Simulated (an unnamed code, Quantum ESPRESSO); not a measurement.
# TlBr (Fm-3m): third-order response

Wanted: vibrational spectra of TlBr (Fm-3m) from linear and non-linear response.

Calculated with Quantum ESPRESSO 8.0 development, patched; DFT LDA, scalar-relativistic, plane waves, PseudoDojo norm-conserving pseudopotentials.

## (1) Set-up

Symmetry: Fm-3m, No. 225, cubic system. The conventional cell has a = 6.684 Å, b = 6.684 Å, c = 6.684 Å, α = 90.00°, β = 90.00°, γ = 90.00°. Nearest to Tl lie 6 Br at 3.34 Å. Br has 6 Tl at 3.34 Å nearest. Farther neighbours and most contacts between anions are not listed.

Coordinates:

```cif
data_structure
_symmetry_space_group_name_H-M 'P 1'
_symmetry_Int_Tables_number 1
_cell_length_a 4.7264
_cell_length_b 4.7264
_cell_length_c 4.7264
_cell_angle_alpha 60.000
_cell_angle_beta 60.000
_cell_angle_gamma 60.000
_cell_volume 74.66
loop_
_atom_site_label
_atom_site_type_symbol
_atom_site_fract_x
_atom_site_fract_y
_atom_site_fract_z
_atom_site_occupancy
Tl1 Tl 0.00000 0.00000 0.00000 1
Br2 Br 0.50000 0.50000 0.50000 1
```

## (2) A first look

A cheap run with smearing and empty bands tells whether the crystal has a gap, which decides between fixed occupations and smearing later on.

Input file probe.in:

```
 &control
    calculation='scf',
    prefix='x',
    outdir='./tmp',
    pseudo_dir='./pseudo',
    tprnfor=.true.,
    tstress=.true.,
    verbosity='high',
 /
 &system
    ibrav=0,
    nat=2,
    ntyp=2,
    ecutwfc=62.0,
    occupations='smearing',
    smearing='gaussian',
    degauss=0.01,
 /
 &electrons
    conv_thr=1.0d-07,
    mixing_beta=0.7,
    electron_maxstep=100,
 /
ATOMIC_SPECIES
 Tl    204.3800  Tl.upf
 Br     79.9040  Br.upf
CELL_PARAMETERS angstrom
    -3.342041760    0.000000000    3.342041760
     0.000000000    3.342041760    3.342041760
    -3.342041760    3.342041760    0.000000000
ATOMIC_POSITIONS crystal
 Tl     0.000000000   0.000000000   0.000000000
 Br     0.500000000   0.500000000   0.500000000
K_POINTS automatic
 6 6 6 0 0 0
```

Run with:

```bash
> OMP_NUM_THREADS=1 mpirun -n 2 pw.x -nk 2 -in probe.in > probe.out
```

The program printed:

```text
[banners, grids, parts of the stress and lines that vanish by symmetry left out]
Program PWSCF v.8.0dev
     Message from routine setup:
     using ibrav=0 with symmetry is DISCOURAGED, use correct ibrav instead
[...]
kinetic-energy cutoff     =      62.0000  Ry
     charge density cutoff     =     248.0000  Ry
     scf convergence threshold =      1.0E-07
[...]
Exchange-correlation= SLA-PW-NOGX-NOGC
                           (   1   4   0   0   0   0   0)
[...]
48 Sym. Ops., with inversion, found
[...]
(     0          1          0      )
                  (     0          0          1      )
[...]
(  0.0000000  1.0000000  0.0000000 )
                  (  0.0000000  0.0000000  1.0000000 )
[...]
(     1          0         -1      )
                  (     0          0         -1      )
[...]
(  0.0000000 -1.0000000  0.0000000 )
[...]
(     0          1         -1      )
                  (     0          1          0      )
[...]
( -1.0000000  0.0000000  0.0000000 )
                  (  0.0000000  1.0000000  0.0000000 )
[...]
number of k points=    16  Gaussian smearing, width (Ry)=  0.0100
[...]
End of self-consistent calculation
[...]
the Fermi energy is     4.1104 ev
!    total energy              =    -153.01767168 Ry
[...]
convergence has been achieved in   7 iterations
[...]
atom    1 type  1   force =     0.00000000    0.00000000   -0.00000000
     atom    2 type  2   force =     0.00000000    0.00000000    0.00000000
[...]
Total force =     0.000000     Total SCF correction =     0.000000
[...]
total   stress  (Ry/bohr**3)                   (kbar)     P=      -23.89
[...]
XML data file, charge density, pseudopotentials, collected wavefunctions

   JOB DONE.
```

Wall time 5.5 s (2 MPI ranks of AMD EPYC 9R14 (Zen 4), shared host).

Numbers from this step:

* volume per atom: 37.33 Å³
* pressure: -2.389 GPa
* gap on the k-mesh: 1.961 eV

A gap of 2.0 eV opens on this mesh, so the crystal is taken as an insulator; the start stands at -2.4 GPa.

## (3) Relaxing the cell and atoms

The relaxation runs at a cutoff a fifth above that of the response, since stress converges more slowly with the basis than frequencies do. Forces and stress are brought to rest with tight thresholds.

Input file relax.in:

```
 &control
    calculation='vc-relax',
    prefix='x',
    outdir='./tmp',
    pseudo_dir='./pseudo',
    tprnfor=.true.,
    tstress=.true.,
    forc_conv_thr=2.0d-05,
    etot_conv_thr=1.0d-07,
    nstep=40,
 /
 &system
    ibrav=0,
    nat=2,
    ntyp=2,
    ecutwfc=74,
    occupations='fixed',
    nbnd=12,
 /
 &electrons
    conv_thr=1.0d-11,
    mixing_beta=0.7,
    electron_maxstep=100,
 /
 &ions
 /
 &cell
    press_conv_thr=0.2,
 /
ATOMIC_SPECIES
 Tl    204.3800  Tl.upf
 Br     79.9040  Br.upf
CELL_PARAMETERS angstrom
    -3.342041760    0.000000000    3.342041760
     0.000000000    3.342041760    3.342041760
    -3.342041760    3.342041760    0.000000000
ATOMIC_POSITIONS crystal
 Tl     0.000000000   0.000000000   0.000000000
 Br     0.500000000   0.500000000   0.500000000
K_POINTS automatic
 6 6 6 0 0 0
```

Run with:

```bash
> OMP_NUM_THREADS=1 mpirun -n 2 pw.x -nk 2 -in relax.in > relax.out
```

The program printed:

```text
[banners, grids, parts of the stress and lines that vanish by symmetry left out]
[banner, memory and clock lines left out]
Program PWSCF v.8.0dev

[...]
kinetic-energy cutoff     =      74.0000  Ry
     charge density cutoff     =     296.0000  Ry
     scf convergence threshold =      1.0E-11
[...]
energy convergence thresh.=      1.0E-07
     force convergence thresh. =      2.0E-05
     press convergence thresh. =      2.0E-01
     Exchange-correlation= SLA-PW-NOGX-NOGC
                           (   1   4   0   0   0   0   0)
[...]
48 Sym. Ops., with inversion, found
[...]
number of k points=    16
[...]
End of self-consistent calculation
[...]
highest occupied, lowest unoccupied level (ev):     3.4442    5.4050
!    total energy              =    -153.01771512 Ry
[...]
convergence has been achieved in  10 iterations
[...]
atom    1 type  1   force =     0.00000000    0.00000000   -0.00000000
     atom    2 type  2   force =     0.00000000    0.00000000   -0.00000000
     Total force =     0.000000     Total SCF correction =     0.000000
[...]
total   stress  (Ry/bohr**3)                   (kbar)     P=      -23.75
[...]
number of bfgs steps    =   0
[...]
CELL_PARAMETERS (angstrom)
[...]
ATOMIC_POSITIONS (crystal)
Tl              -0.0000000000        0.0000000000        0.0000000000
Br               0.5000000000        0.5000000000        0.5000000000
[...]
New effective cutoffs (rho, wfc):  298.35   74.59
[...]
End of self-consistent calculation
[...]
highest occupied, lowest unoccupied level (ev):     3.5952    5.5151
!    total energy              =    -153.01866124 Ry
[...]
convergence has been achieved in   8 iterations
[...]
atom    1 type  1   force =     0.00000000    0.00000000    0.00000000
     atom    2 type  2   force =    -0.00000000   -0.00000000   -0.00000000
     Total force =     0.000000     Total SCF correction =     0.000000
[...]
total   stress  (Ry/bohr**3)                   (kbar)     P=      -22.05
[...]
number of bfgs steps    =   1
[...]
WARNING: bfgs curvature condition failed, Theta= 0.868
[...]
CELL_PARAMETERS (angstrom)
[...]
ATOMIC_POSITIONS (crystal)
Tl              -0.0000000000        0.0000000000       -0.0000000000
Br               0.5000000000        0.5000000000        0.5000000000
[...]
New effective cutoffs (rho, wfc):  302.01   75.50
[...]
End of self-consistent calculation
[...]
highest occupied, lowest unoccupied level (ev):     3.8277    5.6837
!    total energy              =    -153.01992922 Ry
[...]
convergence has been achieved in  10 iterations
[...]
atom    1 type  1   force =     0.00000000    0.00000000    0.00000000
     atom    2 type  2   force =    -0.00000000    0.00000000    0.00000000
     Total force =     0.000000     Total SCF correction =     0.000000
[...]
total   stress  (Ry/bohr**3)                   (kbar)     P=      -19.25
[...]
number of bfgs steps    =   2
[...]
CELL_PARAMETERS (angstrom)
[...]
ATOMIC_POSITIONS (crystal)
[...]
New effective cutoffs (rho, wfc):  307.62   76.91
[...]
End of self-consistent calculation
[...]
convergence has been achieved in  10 iterations
[...]
atom    1 type  1   force =    -0.00000000    0.00000000   -0.00000000
     atom    2 type  2   force =     0.00000000    0.00000000    0.00000000
     Total force =     0.000000     Total SCF correction =     0.000000
[...]
total   stress  (Ry/bohr**3)                   (kbar)     P=       -5.51
[...]
number of bfgs steps    =   4
[...]
CELL_PARAMETERS (angstrom)
[...]
ATOMIC_POSITIONS (crystal)
[...]
New effective cutoffs (rho, wfc):  321.69   80.42
[...]
highest occupied, lowest unoccupied level (ev):     5.1315    6.6105
!    total energy              =    -153.02299455 Ry
[...]
convergence has been achieved in  11 iterations
[...]
atom    1 type  1   force =    -0.00000000   -0.00000000    0.00000000
     atom    2 type  2   force =     0.00000000    0.00000000   -0.00000000
     Total force =     0.000000     Total SCF correction =     0.000000
[...]
total   stress  (Ry/bohr**3)                   (kbar)     P=        0.83
[...]
number of bfgs steps    =   5
[...]
CELL_PARAMETERS (angstrom)
[...]
ATOMIC_POSITIONS (crystal)
[...]
New effective cutoffs (rho, wfc):  321.00   80.25
[...]
highest occupied, lowest unoccupied level (ev):     5.0842    6.5773
!    total energy              =    -153.02299840 Ry
[...]
convergence has been achieved in   9 iterations
[...]
atom    1 type  1   force =     0.00000000    0.00000000    0.00000000
     atom    2 type  2   force =    -0.00000000   -0.00000000   -0.00000000
     Total force =     0.000000     Total SCF correction =     0.000000
[...]
total   stress  (Ry/bohr**3)                   (kbar)     P=       -0.04
[...]
number of bfgs steps    =   6
[...]
CELL_PARAMETERS (angstrom)
[...]
ATOMIC_POSITIONS (crystal)
[...]
New effective cutoffs (rho, wfc):  321.03   80.26
[...]
End of self-consistent calculation
[...]
highest occupied, lowest unoccupied level (ev):     5.0862    6.5787
!    total energy              =    -153.02299841 Ry
[...]
convergence has been achieved in   7 iterations
[...]
atom    1 type  1   force =     0.00000000   -0.00000000    0.00000000
     atom    2 type  2   force =     0.00000000    0.00000000    0.00000000
     Total force =     0.000000     Total SCF correction =     0.000000
[...]
total   stress  (Ry/bohr**3)                   (kbar)     P=       -0.00
[...]
bfgs converged in   8 scf cycles and   7 bfgs steps
[...]
End of BFGS Geometry Optimization
     Final enthalpy           =    -153.0229984070 Ry
     File ./tmp/x.bfgs deleted, as requested
[...]
CELL_PARAMETERS (angstrom)
[...]
ATOMIC_POSITIONS (crystal)
Tl              -0.0000000000        0.0000000000       -0.0000000000
Br               0.5000000000        0.5000000000        0.5000000000
[...]
Final scf calculation at the relaxed structure.
[...]
kinetic-energy cutoff     =      74.0000  Ry
     charge density cutoff     =     296.0000  Ry
     scf convergence threshold =      1.0E-13
[...]
press convergence thresh. =      2.0E-01
     Exchange-correlation= SLA-PW-NOGX-NOGC
                           (   1   4   0   0   0   0   0)
[...]
48 Sym. Ops., with inversion, found
[...]
number of k points=    16
[...]
End of self-consistent calculation
[...]
highest occupied, lowest unoccupied level (ev):     5.0862    6.5787
!    total energy              =    -153.02299401 Ry
[...]
convergence has been achieved in  12 iterations
[...]
atom    1 type  1   force =     0.00000000   -0.00000000    0.00000000
     atom    2 type  2   force =     0.00000000    0.00000000    0.00000000
     Total force =     0.000000     Total SCF correction =     0.000000
[...]
total   stress  (Ry/bohr**3)                   (kbar)     P=        0.02
[...]
XML data file, charge density, pseudopotentials, collected wavefunctions
```

It took 49 s on 2 MPI ranks; 98 s of CPU time.

Relaxation path:

```
step  energy less that of the first step (eV)  largest force (eV/Å)  pressure (GPa)  volume (Å³)
   1                                   0.0000                0.0000           -2.38        74.66
   2                                  -0.0129                0.0000           -2.21        73.76
   3                                  -0.0301                0.0000           -1.93        72.42
   4                                  -0.0510                0.0000           -1.44        70.44
   5                                  -0.0693                0.0000           -0.55        67.55
   6                                  -0.0718                0.0000            0.08        65.88
   7                                  -0.0719                0.0000            0.00        66.09
   8                                  -0.0719                0.0000            0.00        66.08
   9                                  -0.0718                0.0000            0.00        66.08
```

```
conventional cell, symmetrised  before  after   change
                         a (Å)   6.684  6.418   -4.0 %
                         b (Å)   6.684  6.418   -4.0 %
                         c (Å)   6.684  6.418   -4.0 %
              volume (Å³/atom)   37.33  33.04  -11.5 %
```

Final coordinates:

```xyz
2
Lattice="-3.2088 0.0000 3.2088 0.0000 3.2088 3.2088 -3.2088 3.2088 0.0000" Properties=species:S:1:pos:R:3 pbc="T T T"
Tl    0.0000    0.0000    0.0000
Br   -3.2088    3.2088    3.2088
```

The last row of the table of steps is pw.x's closing run on a basis chosen anew for the final cell, so its energy can jump.

Read from the output:

- volume per atom: 33.04 Å³
- pressure: 0.002 GPa
- gap on the k-mesh: 1.493 eV

The volume changes by -11.5 % from the cell with which this run began.

## (4) Self-consistent run for the response

Perturbation theory inherits every error of the wavefunctions, so the threshold is set near the limit of the arithmetic. With a gap, occupations are fixed, which also allows the response to an electric field.

Input file scf.in:

```
 &control
    calculation='scf',
    prefix='x',
    outdir='./tmp',
    pseudo_dir='./pseudo',
    tprnfor=.true.,
    tstress=.true.,
 /
 &system
    ibrav=0,
    nat=2,
    ntyp=2,
    ecutwfc=62.0,
    occupations='fixed',
    nbnd=12,
 /
 &electrons
    conv_thr=1.0d-12,
    mixing_beta=0.7,
    electron_maxstep=100,
 /
ATOMIC_SPECIES
 Tl    204.3800  Tl.upf
 Br     79.9040  Br.upf
CELL_PARAMETERS angstrom
    -3.208826557    0.000000000    3.208826557
     0.000000000    3.208826557    3.208826557
    -3.208826557    3.208826557    0.000000000
ATOMIC_POSITIONS crystal
 Tl     0.000000000   0.000000000   0.000000000
 Br     0.500000000   0.500000000   0.500000000
K_POINTS automatic
 6 6 6 0 0 0
```

Run with:

```bash
> OMP_NUM_THREADS=1 mpirun -n 2 pw.x -nk 2 -in scf.in > scf.out
```

The program printed:

```text
[banners, grids, parts of the stress and lines that vanish by symmetry left out]
[banner, memory and clock lines left out]
Program PWSCF v.8.0dev

[...]
kinetic-energy cutoff     =      62.0000  Ry
     charge density cutoff     =     248.0000  Ry
     scf convergence threshold =      1.0E-12
[...]
Exchange-correlation= SLA-PW-NOGX-NOGC
                           (   1   4   0   0   0   0   0)
[...]
48 Sym. Ops., with inversion, found
[...]
number of k points=    16
[...]
End of self-consistent calculation
[...]
highest occupied, lowest unoccupied level (ev):     5.0863    6.5787
!    total energy              =    -153.02295040 Ry
[...]
convergence has been achieved in  11 iterations
[...]
atom    1 type  1   force =     0.00000000    0.00000000    0.00000000
     atom    2 type  2   force =     0.00000000    0.00000000   -0.00000000
     Total force =     0.000000     Total SCF correction =     0.000000
[...]
total   stress  (Ry/bohr**3)                   (kbar)     P=       -0.13
[...]
XML data file, charge density, pseudopotentials, collected wavefunctions
```

The job ended after 6.1 s (2 MPI ranks).

Numbers from this step:

| Item | Value |
| --- | --- |
| pressure | -0.01300 GPa |
| gap on the k-mesh | 1.492 eV |

The cell stands at -0.013 GPa, close enough for phonons.

[end of part 1 of 3]

[Host names and launcher messages were left out of these logs when they were recorded.]

[Logs are printed without paths, hosts, clocks, repeated set-up lines and the standing remarks that a program may print on its own settings, such as how far it seeks lower states.]

[Hosts, paths, dates, database ids (printed as entryN), source tags and the programs' standing remarks are cut or masked in the printed files.]
